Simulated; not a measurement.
**V_C-H (0) in a 80-atom cell of MgB2C2 (Pnnm)**

One charge state (0) of a complex in MgB2C2 (Pnnm), run in a cell of 80 host atoms with 1 C taken out and 1 H put in.

Program: an electronic-structure code. Level of theory: plane-wave PAW DFT, PBEsol; relaxation and single points of a defect supercell. Results are calculated unless marked as measured.

## (1) Set-up

The cell holds 80 atoms: 16 Mg, 32 B, 31 C and 1 H. Cell: a = 8.529 Å, b = 8.529 Å, c = 11.064 Å, α = 90.0°, β = 90.0°, γ = 65.6°. It derives from MgB2C2 (space group Pnnm). Nearest the centre at fractional (0.497, 0.283, 0.625): H80 at 0.13 Å, B45 at 1.57 Å, B71 at 1.59 Å, B52 at 1.59 Å, Mg63 at 2.32 Å, Mg44 at 2.32 Å, Mg42 at 2.40 Å, C76 at 2.72 Å.

Structure file:

```xyz
80
Lattice="4.6170 7.1710 0.0000 -4.6170 7.1710 0.0000 0.0000 0.0000 11.0636" Properties=species:S:1:pos:R:3 pbc="T T T"
Mg   -2.3085    3.5855    1.3829
Mg    2.3085    3.5855    1.3829
Mg    0.0000    0.0000    0.0000
Mg    0.0000    7.1710    0.0000
B    -0.5350    5.2320    1.3829
B    -0.5350   12.4030    1.3829
B     0.5350    1.9390    1.3829
B     0.5350    9.1100    1.3829
B    -1.7735    8.8175    0.0000
B     2.8435    8.8175    0.0000
B    -2.8435    5.5245    0.0000
B     1.7735    5.5245    0.0000
C    -0.9958    1.5835    1.3829
C    -0.9958    8.7545    1.3829
C     0.9958    5.5875    1.3829
C     0.9958   12.7585    1.3829
C    -1.3128    5.1690    0.0000
C     3.3043    5.1690    0.0000
C    -3.3043    9.1730    0.0000
C     1.3128    9.1730    0.0000
Mg   -2.3085    3.5855    4.1488
Mg    2.3085    3.5855    4.1488
Mg    0.0000    0.0000    2.7659
Mg    0.0000    7.1710    2.7659
B    -0.5350    5.2320    4.1488
B    -0.5350   12.4030    4.1488
B     0.5350    1.9390    4.1488
B     0.5350    9.1100    4.1488
B    -1.7735    8.8175    2.7659
B     2.8435    8.8175    2.7659
B    -2.8435    5.5245    2.7659
B     1.7735    5.5245    2.7659
C    -0.9958    1.5835    4.1488
C    -0.9958    8.7545    4.1488
C     0.9958    5.5875    4.1488
C     0.9958   12.7585    4.1488
C    -1.3128    5.1690    2.7659
C     3.3043    5.1690    2.7659
C    -3.3043    9.1730    2.7659
C     1.3128    9.1730    2.7659
Mg   -2.3085    3.5855    6.9147
Mg    2.3085    3.5855    6.9147
Mg    0.0000    0.0000    5.5318
Mg    0.0000    7.1710    5.5318
B    -0.5350    5.2320    6.9147
B    -0.5350   12.4030    6.9147
B     0.5350    1.9390    6.9147
B     0.5350    9.1100    6.9147
B    -1.7735    8.8175    5.5318
B     2.8435    8.8175    5.5318
B    -2.8435    5.5245    5.5318
B     1.7735    5.5245    5.5318
C    -0.9958    1.5835    6.9147
C    -0.9958    8.7545    6.9147
C     0.9958   12.7585    6.9147
C    -1.3128    5.1690    5.5318
C     3.3043    5.1690    5.5318
C    -3.3043    9.1730    5.5318
C     1.3128    9.1730    5.5318
Mg   -2.3085    3.5855    9.6806
Mg    2.3085    3.5855    9.6806
Mg    0.0000    0.0000    8.2977
Mg    0.0000    7.1710    8.2977
B    -0.5350    5.2320    9.6806
B    -0.5350   12.4030    9.6806
B     0.5350    1.9390    9.6806
B     0.5350    9.1100    9.6806
B    -1.7735    8.8175    8.2977
B     2.8435    8.8175    8.2977
B    -2.8435    5.5245    8.2977
B     1.7735    5.5245    8.2977
C    -0.9958    1.5835    9.6806
C    -0.9958    8.7545    9.6806
C     0.9958    5.5875    9.6806
C     0.9958   12.7585    9.6806
C    -1.3128    5.1690    8.2977
C     3.3043    5.1690    8.2977
C    -3.3043    9.1730    8.2977
C     1.3128    9.1730    8.2977
H     1.1176    5.6208    6.9147
```

Known beforehand: the electronic dielectric constant, (10.49, 6.47, 9.37), and the static one, (15.98, 10.31, 13.23), computed on the host (DFPT, PBEsol).

The cell's shortest repeat is 8.5 Å.

The total moment is held at 1 μB.

## (2) Relaxing the atoms, PBEsol

The atoms start from small random displacements, which break the site symmetry. Forces are taken at the zone centre alone. The electron count is odd, so at least one spin is unpaired; this run locks the moment at 1 μB.

Input file q0_M1.relax/input.yaml:

```yaml
crystal:
  lattice:
    - [4.61704896, 7.1710112, 0.0]
    - [-4.61704896, 7.1710112, 0.0]
    - [0.0, 0.0, 2.76589616]
  atoms:
    - { symbol: Mg, position: [0.0, 0.5, 0.5] }
    - { symbol: Mg, position: [0.5, 0.0, 0.5] }
    - { symbol: Mg, position: [0.0, 0.0, 0.0] }
    - { symbol: Mg, position: [0.5, 0.5, 0.0] }
    - { symbol: B, position: [0.30686491, 0.42274145, 0.5] }
    - { symbol: B, position: [0.80686491, 0.92274145, 0.5] }
    - { symbol: B, position: [0.19313509, 0.07725855, 0.5] }
    - { symbol: B, position: [0.69313509, 0.57725855, 0.5] }
    - { symbol: B, position: [0.42274145, 0.80686491, 0.0] }
    - { symbol: B, position: [0.92274145, 0.30686491, 0.0] }
    - { symbol: B, position: [0.07725855, 0.69313509, 0.0] }
    - { symbol: B, position: [0.57725855, 0.19313509, 0.0] }
    - { symbol: C, position: [0.00257364, 0.21824658, 0.5] }
    - { symbol: C, position: [0.50257364, 0.71824658, 0.5] }
    - { symbol: C, position: [0.49742636, 0.28175342, 0.5] }
    - { symbol: C, position: [0.99742636, 0.78175342, 0.5] }
    - { symbol: C, position: [0.21824658, 0.50257364, 0.0] }
    - { symbol: C, position: [0.71824658, 0.00257364, 0.0] }
    - { symbol: C, position: [0.28175342, 0.99742636, 0.0] }
    - { symbol: C, position: [0.78175342, 0.49742636, 0.0] }
  supercell: [1, 1, 4]
  defects:
    - { vacancy: 54 }
    - { interstitial: { symbol: H, position: [0.512938, 0.270882, 0.625] } }
basis:
  ecutwfc: 420
  xc_grid: 2
hamiltonian:
  xc: pbesol
kpoints:
  mp_grid: { grid: [1, 1, 1] }
magnetization:
  spin_polarized: true
  initial_magnetization: 1
  spin_locking: { lock_magnetization: hard }
scf:
  occupations: { method: fixed }
  max_iter: 80
output:
  forces: true
  charged_corrections:
    epsilon: [10.49, 6.47, 9.37]
    static_epsilon: [15.98, 10.31, 13.23]
    defect_position: [0.497092, 0.282568, 0.625]
relax:
  f_tol: 0.02
  max_steps: 80
  random_displacement: { seed: 5001 }
checkpoint:
  write: "../q0_M1.relax.run"
  compress: false
  write_wavefunctions: true
  write_every: 100000
```

Started as:

```bash
$ dft run input.yaml --threads 4 --pin off --max-ram 6594MiB --backend cpu --events-out ev --progress --plain --runs-dir out
```

Numbers of over 12 decimals in the logs are rounded to 6 here.

The log of the run:

```text
[... repeated set-up lines and file paths are left out, and long positions are rounded to six places ...]
Engine: dft, x86_64-unknown-linux-gnu
Pseudopotentials: kind: paw
Pseudopotential: Mg, paw, valence charge 10, recommended cutoff 420 eV (normal), Mg.paw
Pseudopotential: B, paw, valence charge 3, recommended cutoff 420 eV (normal), B.paw
Pseudopotential: C, paw, valence charge 4, recommended cutoff 420 eV (normal), C.paw
Pseudopotential: H, paw, valence charge 1, recommended cutoff 420 eV (normal), H.paw
Functional definition: PBEsol
  exchange = pbesol_x
  correlation = pbesol_c
Crystal: 80 atoms, lattice volume = 732.606 Å³
Basis set: ecut = 420 eV, 14317 PW (Γ), exchange–correlation on 120×120×150 points (8 copies of the dense FFT grid, shifted against one another)
Bands: 271, of which v1, the nominal top of the filled ones, is band 191 counted from 1 (190 counted from 0)
Symmetry: 1 space group operations
k-points: 1
Non-local potential: Mg, projectors of the file, l = 0: 3, l = 1: 2, l = 2: 1
Non-local potential: B, projectors of the file, l = 0: 2, l = 1: 2, l = 2: 1
Non-local potential: C, projectors of the file, l = 0: 2, l = 1: 2, l = 2: 1
Non-local potential: H, projectors of the file, l = 0: 2, l = 1: 1
PAW form: soft (Blöchl's): semilocal exchange-correlation on the pseudo side does not see the compensation charge
PAW frozen core: Mg, regenerated for the run's functional, and the local potential with it (the file was generated under x = pbe(κ = 0.804, μ = 0.219515), c = pbe(β = 0.066725))
PAW frozen core: B, regenerated for the run's functional, and the local potential with it (the file was generated under x = pbe(κ = 0.804, μ = 0.219515), c = pbe(β = 0.066725))
PAW frozen core: C, regenerated for the run's functional, and the local potential with it (the file was generated under x = pbe(κ = 0.804, μ = 0.219515), c = pbe(β = 0.066725))
PAW one-centre angular grid: Mg, 110 points (default); XC on 64 Gauss nodes
PAW one-centre angular grid: B, 110 points (default); XC on 64 Gauss nodes
PAW one-centre angular grid: C, 110 points (default); XC on 64 Gauss nodes
PAW one-centre angular grid: H, 110 points (default); XC on 64 Gauss nodes
Initial density: superposition of atomic densities (chi_scale 0.1, normalization cell, long waves kept (reshape's long-wave potential 0.12 eV rms))
Starting moments: Σ|m| = 1 μB on 80 of 80 sites
Initial wavefunctions: pseudopotential atomic-orbital guess
Functional: x = pbesol(κ = 0.804, μ = 0.123457), c = pbesol(β = 0.046)
SCF iter   1: F=—  HF=-43177.417549 eV  |F-HF|=—  |Δ(HF+E_count)|=         —  Δρ=5.44e-2 (↑5.34e-2 ↓5.44e-2)  dr2=1.04e2  dr2_m=3.89e-2  M=1.000 μB ∫|m|=1.005 μB  β_m=0.30  ethr=3.10e-3  ⟨swp⟩=5.0  Hψ=1714  notcnv=0  defer=150
preconditioner: auto → Resta (q_TF=auto, 2.447 Å⁻¹)  ε∞=3.8  [insulator: Δε(μ)=0.216 eV  Ē_g=13.089 eV  n_scr=194 (ndim 8)  ℏωp=21.8 eV  f_vac=0.000  ε∞_Penn≈3.8]
spin=Collinear: Resta preconditioning applied to the charge; magnetization (m = ρ↑ − ρ↓) channel mixes plain (no charge-response kernel on spin).
SCF iter   2: F=—  HF=-43157.239404 eV  |F-HF|=—  |Δ(HF+E_count)|=    2.02e1  Δρ=3.49e-2 (↑3.42e-2 ↓3.49e-2)  dr2=4.22e1  dr2_m=2.76e-2  M=1.000 μB ∫|m|=1.019 μB  β_m=0.55  ethr=3.10e-3  ⟨swp⟩=2.0  Hψ=815  notcnv=0  defer=149
SCF iter   3: F=—  HF=-43142.898416 eV  |F-HF|=—  |Δ(HF+E_count)|=    1.43e1  Δρ=6.65e-3 (↑6.48e-3 ↓6.65e-3)  dr2=1.56e0  dr2_m=2.30e-3  M=1.000 μB ∫|m|=1.174 μB  β_m=0.64  ethr=3.10e-3  ⟨swp⟩=3.0  Hψ=665  notcnv=0  defer=155
SCF iter   4: F=—  HF=-43142.475999 eV  |F-HF|=—  |Δ(HF+E_count)|=   4.22e-1  Δρ=1.93e-3 (↑1.93e-3 ↓1.80e-3)  dr2=1.76e-1  dr2_m=1.30e-3  M=1.000 μB ∫|m|=1.177 μB  β_m=0.74  ethr=4.09e-4  ⟨swp⟩=2.0  Hψ=777  notcnv=0  defer=157
SCF iter   5: F=—  HF=-43142.481408 eV  |F-HF|=—  |Δ(HF+E_count)|=   5.41e-3  Δρ=1.37e-3 (↑1.37e-3 ↓8.37e-4)  dr2=1.37e-1  dr2_m=1.44e-3  M=1.000 μB ∫|m|=1.182 μB  β_m=0.68  ethr=4.62e-5  ⟨swp⟩=3.0  Hψ=592  notcnv=0  defer=157
SCF iter   6: F=—  HF=-43142.472495 eV  |F-HF|=—  |Δ(HF+E_count)|=   8.91e-3  Δρ=3.28e-4 (↑3.28e-4 ↓3.08e-4)  dr2=5.11e-3  dr2_m=4.74e-5  M=1.000 μB ∫|m|=1.189 μB  β_m=0.71  ethr=3.59e-5  ⟨swp⟩=3.0  Hψ=553  notcnv=0  defer=157
SCF iter   7: F=—  HF=-43142.473596 eV  |F-HF|=—  |Δ(HF+E_count)|=   1.10e-3  Δρ=1.43e-4 (↑1.43e-4 ↓1.29e-4)  dr2=5.14e-4  dr2_m=1.61e-5  M=1.000 μB ∫|m|=1.189 μB  β_m=0.83  ethr=1.34e-6  ⟨swp⟩=2.0  Hψ=733  notcnv=0  defer=157
SCF iter   8: F=—  HF=-43142.473919 eV  |F-HF|=—  |Δ(HF+E_count)|=   3.23e-4  Δρ=4.34e-5 (↑4.34e-5 ↓4.05e-5)  dr2=9.38e-5  dr2_m=2.06e-6  M=1.000 μB ∫|m|=1.189 μB  β_m=0.79  ethr=1.35e-7  ⟨swp⟩=2.0  Hψ=645  notcnv=0  defer=157
SCF iter   9: F=—  HF=-43142.473923 eV  |F-HF|=—  |Δ(HF+E_count)|=   4.32e-6  Δρ=1.52e-5 (↑1.52e-5 ↓1.40e-5)  dr2=8.04e-6  dr2_m=6.14e-7  M=1.000 μB ∫|m|=1.188 μB  β_m=0.82  ethr=2.62e-9  ⟨swp⟩=3.0  Hψ=1523  notcnv=0
SCF iter  10: F=—  HF=-43142.473926 eV  |F-HF|=—  |Δ(HF+E_count)|=   2.68e-6  Δρ=9.63e-6 (↑9.63e-6 ↓5.90e-6)  dr2=2.40e-6  dr2_m=2.40e-7  M=1.000 μB ∫|m|=1.188 μB  β_m=0.80  ethr=2.11e-9  ⟨swp⟩=3.0  Hψ=1134  notcnv=0
SCF iter  11: F=—  HF=-43142.473926 eV  |F-HF|=—  |Δ(HF+E_count)|=   4.55e-7  Δρ=4.00e-6 (↑3.91e-6 ↓4.00e-6)  dr2=4.02e-7  dr2_m=7.52e-8  M=1.000 μB ∫|m|=1.188 μB  β_m=0.84  ethr=6.30e-10  ⟨swp⟩=3.0  Hψ=1120  notcnv=0
SCF iter  12: F=-43142.473927 eV  HF=-43142.473927 eV  |F-HF|=1.75e-8  |Δ(HF+E_count)|=   2.33e-7  Δρ=2.52e-6 (↑2.52e-6 ↓1.72e-6)  dr2=7.98e-8  dr2_m=2.30e-8  M=1.000 μB ∫|m|=1.187 μB  ethr=1.06e-10  ⟨swp⟩=3.0  Hψ=934  notcnv=0
SCF 1 converged in 12 iterations: F = -43142.473927 eV  dr2 = 7.98e-8
  greatest PAW one-centre occupation: 1.000 electrons in one spin orbital (limit 2), on the Mg atom at site 22 (counted from 0), in its partial waves of l = 0
relax step   1: F+E_penalty+E_count = -43142.47392668 eV  Δ(F+E_penalty+E_count) = +0.000e0 eV  max|allowed force component| = 4.800e0 eV/Å  Δτ_max = 0.0000 Å  (12 SCF iters, dr2 threshold 1.00e-5 eV, accepted)
[... the SCF cycles and remarks between the steps are left out from here to the last step ...]
relax step   2: F+E_penalty+E_count = -43147.70690426 eV  Δ(F+E_penalty+E_count) = -5.233e0 eV  max|allowed force component| = 2.008e0 eV/Å  Δτ_max = 0.1343 Å  (7 SCF iters, dr2 threshold 1.00e-4 eV, accepted)
relax step   3: F+E_penalty+E_count = -43148.98548817 eV  Δ(F+E_penalty+E_count) = -1.279e0 eV  max|allowed force component| = 7.478e-1 eV/Å  Δτ_max = 0.1558 Å  (9 SCF iters, dr2 threshold 1.00e-4 eV, accepted)
[...]
relax step  17: F+E_penalty+E_count = -43150.18174376 eV  Δ(F+E_penalty+E_count) = -1.822e-2 eV  max|allowed force component| = 6.042e-1 eV/Å  Δτ_max = 0.1914 Å  (7 SCF iters, dr2 threshold 1.00e-4 eV, accepted)
relax step  18: F+E_penalty+E_count = -43150.09358279 eV  Δ(F+E_penalty+E_count) = +8.816e-2 eV  max|allowed force component| = 6.102e-1 eV/Å  Δτ_max = 0.2000 Å  (6 SCF iters, dr2 threshold 1.00e-4 eV, rejected (line search))
relax step  19: F+E_penalty+E_count = -43150.21713665 eV  Δ(F+E_penalty+E_count) = -3.539e-2 eV  max|allowed force component| = 1.648e-1 eV/Å  Δτ_max = 0.0783 Å  (9 SCF iters, accepted)
relax step  20: F+E_penalty+E_count = -43150.20506061 eV  Δ(F+E_penalty+E_count) = +1.208e-2 eV  max|allowed force component| = 2.188e-1 eV/Å  Δτ_max = 0.1000 Å  (8 SCF iters, dr2 threshold 2.02e-6 eV, rejected (line search))
relax step  21: F+E_penalty+E_count = -43150.20879212 eV  Δ(F+E_penalty+E_count) = +8.345e-3 eV  max|allowed force component| = 3.210e-1 eV/Å  Δτ_max = 0.0500 Å  (10 SCF iters, rejected (line search))
relax step  22: F+E_penalty+E_count = -43150.22774300 eV  Δ(F+E_penalty+E_count) = -1.061e-2 eV  max|allowed force component| = 3.273e-2 eV/Å  Δτ_max = 0.0247 Å  (10 SCF iters, accepted)
SCF iter   1: F=—  HF=-43150.229233 eV  |F-HF|=—  |Δ(HF+E_count)|=         —  Δρ=3.48e-4 (↑3.46e-4 ↓3.48e-4)  dr2=2.76e-3  dr2_m=1.37e-5  M=1.000 μB ∫|m|=1.251 μB  β_m=0.30  ethr=1.17e-5  ⟨swp⟩=5.0  Hψ=933  notcnv=0  defer=157
SCF iter   2: F=—  HF=-43150.228841 eV  |F-HF|=—  |Δ(HF+E_count)|=   3.92e-4  Δρ=2.44e-4 (↑2.41e-4 ↓2.44e-4)  dr2=1.23e-3  dr2_m=7.33e-6  M=1.000 μB ∫|m|=1.252 μB  β_m=0.61  ethr=7.26e-7  ⟨swp⟩=1.0  Hψ=558  notcnv=0  defer=157
SCF iter   3: F=—  HF=-43150.228506 eV  |F-HF|=—  |Δ(HF+E_count)|=   3.34e-4  Δρ=3.45e-5 (↑3.45e-5 ↓3.09e-5)  dr2=2.34e-5  dr2_m=8.81e-7  M=1.000 μB ∫|m|=1.252 μB  β_m=0.66  ethr=3.22e-7  ⟨swp⟩=2.0  Hψ=625  notcnv=0  defer=152
SCF iter   4: F=—  HF=-43150.228719 eV  |F-HF|=—  |Δ(HF+E_count)|=   2.12e-4  Δρ=1.04e-5 (↑9.33e-6 ↓1.04e-5)  dr2=2.63e-6  dr2_m=1.09e-7  M=1.000 μB ∫|m|=1.252 μB  β_m=0.74  ethr=6.15e-9  ⟨swp⟩=2.0  Hψ=737  notcnv=0  defer=152
SCF iter   5: F=—  HF=-43150.228719 eV  |F-HF|=—  |Δ(HF+E_count)|=   4.36e-7  Δρ=6.65e-6 (↑6.65e-6 ↓3.26e-6)  dr2=1.52e-6  dr2_m=8.40e-8  M=1.000 μB ∫|m|=1.252 μB  β_m=0.73  ethr=6.91e-10  ⟨swp⟩=2.0  Hψ=569  notcnv=0  defer=152
iter 6 did not close the SCF: its close was put off for a magnetic moment that had not settled (scf_convergence_deferred on its scf_iter line)
SCF iter   6: F=-43150.228719 eV  HF=-43150.228719 eV  |F-HF|=1.42e-8  |Δ(HF+E_count)|=   6.95e-9  Δρ=1.89e-6 (↑1.89e-6 ↓1.71e-6)  dr2=5.21e-8  dr2_m=1.27e-8  M=1.000 μB ∫|m|=1.252 μB  β_m=0.87  ethr=2.62e-11  ⟨swp⟩=2.5  Hψ=1564  notcnv=0
iter 7 did not close the SCF: its close was put off for a magnetic moment that had not settled (scf_convergence_deferred on its scf_iter line)
SCF iter   7: F=-43150.228719 eV  HF=-43150.228719 eV  |F-HF|=8.00e-9  |Δ(HF+E_count)|=   4.09e-8  Δρ=8.97e-7 (↑8.97e-7 ↓5.77e-7)  dr2=1.82e-8  dr2_m=2.32e-9  M=1.000 μB ∫|m|=1.252 μB  β_m=0.92  ethr=1.37e-11  ⟨swp⟩=2.0  Hψ=1331  notcnv=0
SCF iter   8: F=-43150.228719 eV  HF=-43150.228719 eV  |F-HF|=7.64e-10  |Δ(HF+E_count)|=   4.76e-9  Δρ=2.15e-7 (↑2.15e-7 ↓1.85e-7)  dr2=1.40e-9  dr2_m=1.39e-10  M=1.000 μB ∫|m|=1.252 μB  ethr=4.78e-12  ⟨swp⟩=1.0  Hψ=1185  notcnv=0
SCF 23 converged in 8 iterations: F = -43150.228719 eV  dr2 = 1.40e-9
relax step  23: F+E_penalty+E_count = -43150.22871904 eV  Δ(F+E_penalty+E_count) = -9.760e-4 eV  max|allowed force component| = 1.407e-2 eV/Å  Δτ_max = 0.0159 Å  (8 SCF iters, accepted)
NSCF: frozen V_eff on 1 k-points
the band table was solved once a step of the walk had ended and its energy, with any forces and stress, was formed, with the checks that follow a solve (2537 applications of the Hamiltonian). They found nothing against the state; [...]
SCF converged after 8 iterations
Stability checked in part: among states of this total moment the steps that led to this state did not find it unstable. No probe was made; neither looks for a lower state of another moment (fixed_total_moment; see scf.lower_state_search)
Magnetization: 1.0000 μB (191.0000 up, 190.0000 down)
Absolute magnetization: 1.2534 μB (∫|ρ↑−ρ↓|, with the PAW one-centre terms)
Spin contamination: 0.0035 ħ² per cell (⟨S²⟩ above its minimum at these occupations)
Per-site moments (μB) at R_I (Å): [(0.0012579, 0.952819), (0.00100748, 0.949017), (0.00070744, 0.950155), [... 77 left out ...]
Free energy (F): -43150.228719 eV
Harris-Foulkes:  -43150.228719 eV  (|F-HF|=7.64e-10)
Internal energy: -43150.228719 eV  (E = F + TS)
E sigma→0 (E₀):  -43150.228719 eV
Fermi energy:    8.958511 (↑ 8.958511, ↓ 7.763710) eV
--- Per-component energies (eV) ---
  E_band       = -4901.949679
  E_kinetic    = 5611.648237
  E_local      = -30155.475899  (includes V_loc(G=0)·N_el)
  E_nonlocal   = 2745.907301
  E_hartree    = 10647.457610
  E_xc         = -2994.370859
  E_vxc        = -3697.418437  (∫ρ·V_xc dr)
  E_paw        = -9858.658502  (= ΣΔE_a)
  E_vpaw       = -701.525079  (= ΣTr[D̂ρ^β])
  E_aug_tail   = -0.001181  (compensation charges beyond the density's cutoff)
  E_ewald      = -19148.802089
  E_core_change = 2.066662  (= ΣΔE_core)
  E_smearing   = -0.000000  (= −TS)
  E_closure    = -0.000000  (closes the sum)
  Σ components = -43150.228719   (vs F -43150.228719, Δ=0.00e0)
--- Forces (eV/Å), atoms counted from 1 ---
  atom   1  Mg     0.00087632    -0.00109786    -0.00052900
  atom   2  Mg    -0.00292013     0.00182673    -0.00036978
  [... 39 atoms left out ...]
  atom  42  Mg    -0.00582166     0.00246513     0.00059971
  [... 1 atom left out ...]
  atom  44  Mg    -0.00282602     0.00290843     0.00367532
  atom  45  B      0.00497806    -0.01406828    -0.00125697
  [... 6 atoms left out ...]
  atom  52  B     -0.00038940     0.00499254     0.00531780
  [... 3 atoms left out ...]
  atom  56  C      0.00519679    -0.00287850    -0.00219439
  [... 6 atoms left out ...]
  atom  63  Mg     0.00272760     0.00652598    -0.00059081
  [... 7 atoms left out ...]
  atom  71  B     -0.00322972     0.00162000     0.01319280
  [... 4 atoms left out ...]
  atom  76  C      0.00446562     0.00349526     0.00432123
  atom  77  C      0.00419674    -0.00435638    -0.01165147
  [... 2 atoms left out ...]
  atom  80  H     -0.00340252     0.00719233    -0.00031961
  max |Σ_I F_I| component: 4.48e-6 eV/Å
--- Band table (eV) ---
  k-point 0 ↑: bands = ["-67.0414", "-66.9682", "-66.9439", "-66.8550", [... 263 left out ...] "17.1954", "17.2546", "17.4359", "17.4751"]
  k-point 0 ↓: bands = ["-67.0400", "-66.9681", "-66.9437", "-66.8548", [... 263 left out ...] "17.2179", "17.3008", "17.4583", "17.5127"]
--- Relaxed structure (23 steps of the walk, 19 accepted, 0 SCFs on fresh bases) ---
  F+E_penalty+E_count = -43150.22871904 eV   max|allowed force component| = 1.407e-2 eV/Å
  atoms:
    - { symbol: Mg, position: [0.000859, 0.497931, 0.124033] }
    - { symbol: Mg, position: [0.501288, -0.001440, 0.124028] }
    [... 39 atoms left out ...]
    - { symbol: Mg, position: [0.506986, -0.004333, 0.623584] }
    [... 1 atom left out ...]
    - { symbol: Mg, position: [0.495184, 0.501391, 0.501050] }
    - { symbol: B, position: [0.299997, 0.401716, 0.624416] }
    [... 6 atoms left out ...]
    - { symbol: B, position: [0.604063, 0.190905, 0.482434] }
    [... 3 atoms left out ...]
    - { symbol: C, position: [0.223881, 0.496660, 0.499020] }
    [... 6 atoms left out ...]
    - { symbol: Mg, position: [0.493570, 0.502964, 0.746744] }
    [... 7 atoms left out ...]
    - { symbol: B, position: [0.598462, 0.190409, 0.763713] }
    [... 4 atoms left out ...]
    - { symbol: C, position: [0.222689, 0.496655, 0.749471] }
    - { symbol: C, position: [0.722520, 0.005241, 0.747152] }
    [... 2 atoms left out ...]
    - { symbol: H, position: [0.326608, 0.247813, 0.624324] }
```

Elapsed: 2.1 min, on 4 threads of Intel Xeon Platinum 8375C at 2.90GHz (Ice Lake), shared host; peak memory 1.5 GiB; 7.7 min of CPU time.

Relaxation path (22 of 23):

```tsv
step	energy less that of the first step (eV)	largest force component (eV/Å)
1	0.0000	4.8001
2	-5.2330	2.0083
3	-6.5116	0.7478
4	-6.7668	0.4677
5	-6.9495	0.4568
6	-7.1188	0.3860
7	-7.2395	0.2424
8	-7.2943	0.1793
9	-7.2754	0.2991
10	-7.3123	0.0763
11	-7.3155	0.1028
13	-7.3532	0.4329
14	-7.4455	0.8426
15	-7.6066	0.4498
16	-7.6896	0.7790
17	-7.7078	0.6042
18	-7.6197	0.6102
19	-7.7432	0.1648
20	-7.7311	0.2188
21	-7.7349	0.3210
22	-7.7538	0.0327
23	-7.7548	0.0141
```

Relaxation steps 9, 18, 20, 21 were tried and not accepted.

The atoms that moved most (Å, from the sites as typed, ahead of the random displacement, the mean shift of all atoms taken out):

```tsv
atom	dx	dy	dz	length
H80	-0.756	-1.492	0.003	1.672
B52	0.132	0.186	-0.184	0.293
B71	0.109	0.142	0.162	0.241
B45	0.063	-0.190	0.004	0.201
B51	0.058	0.058	0.008	0.083
B47	-0.013	0.075	0.000	0.076
C57	0.014	0.068	0.021	0.072
C74	-0.002	0.070	0.012	0.071
```

The largest force component ends at 0.0141 eV/Å, within the tolerance of 0.02 eV/Å. The energy fell by 7.75 eV, counted from the randomly displaced start.

The atoms nearest to the centre after the run:

```tsv
atom	distance (Å)
B45	1.563
H80	1.600
B71	1.777
B52	1.828
Mg63	2.303
Mg44	2.311
Mg42	2.413
C76	2.678
C56	2.680
C77	2.712
C57	2.728
```

Neighbours of the added atoms: H80: B45 1.24, Mg42 2.06, B47 2.12 Å.

Among the atoms that came to bonding distance: H80–B45 1.24 Å (from 1.70).

(Continued in part 2 of 2.)

[Logs are printed without paths, hosts, clocks, repeated set-up lines and the standing remarks that a program may print on its own settings, such as how far it seeks lower states.]

[Hosts, paths, dates, database ids (printed as entryN), source tags and the programs' standing remarks are cut or masked in the printed files.]

[A defect's name tells the site on which it was built; relaxed atoms can leave that site.]

[For some hosts the program warned that the k-mesh of the response run may be too coarse for force constants and the static dielectric constant; such warnings are not shown here.]
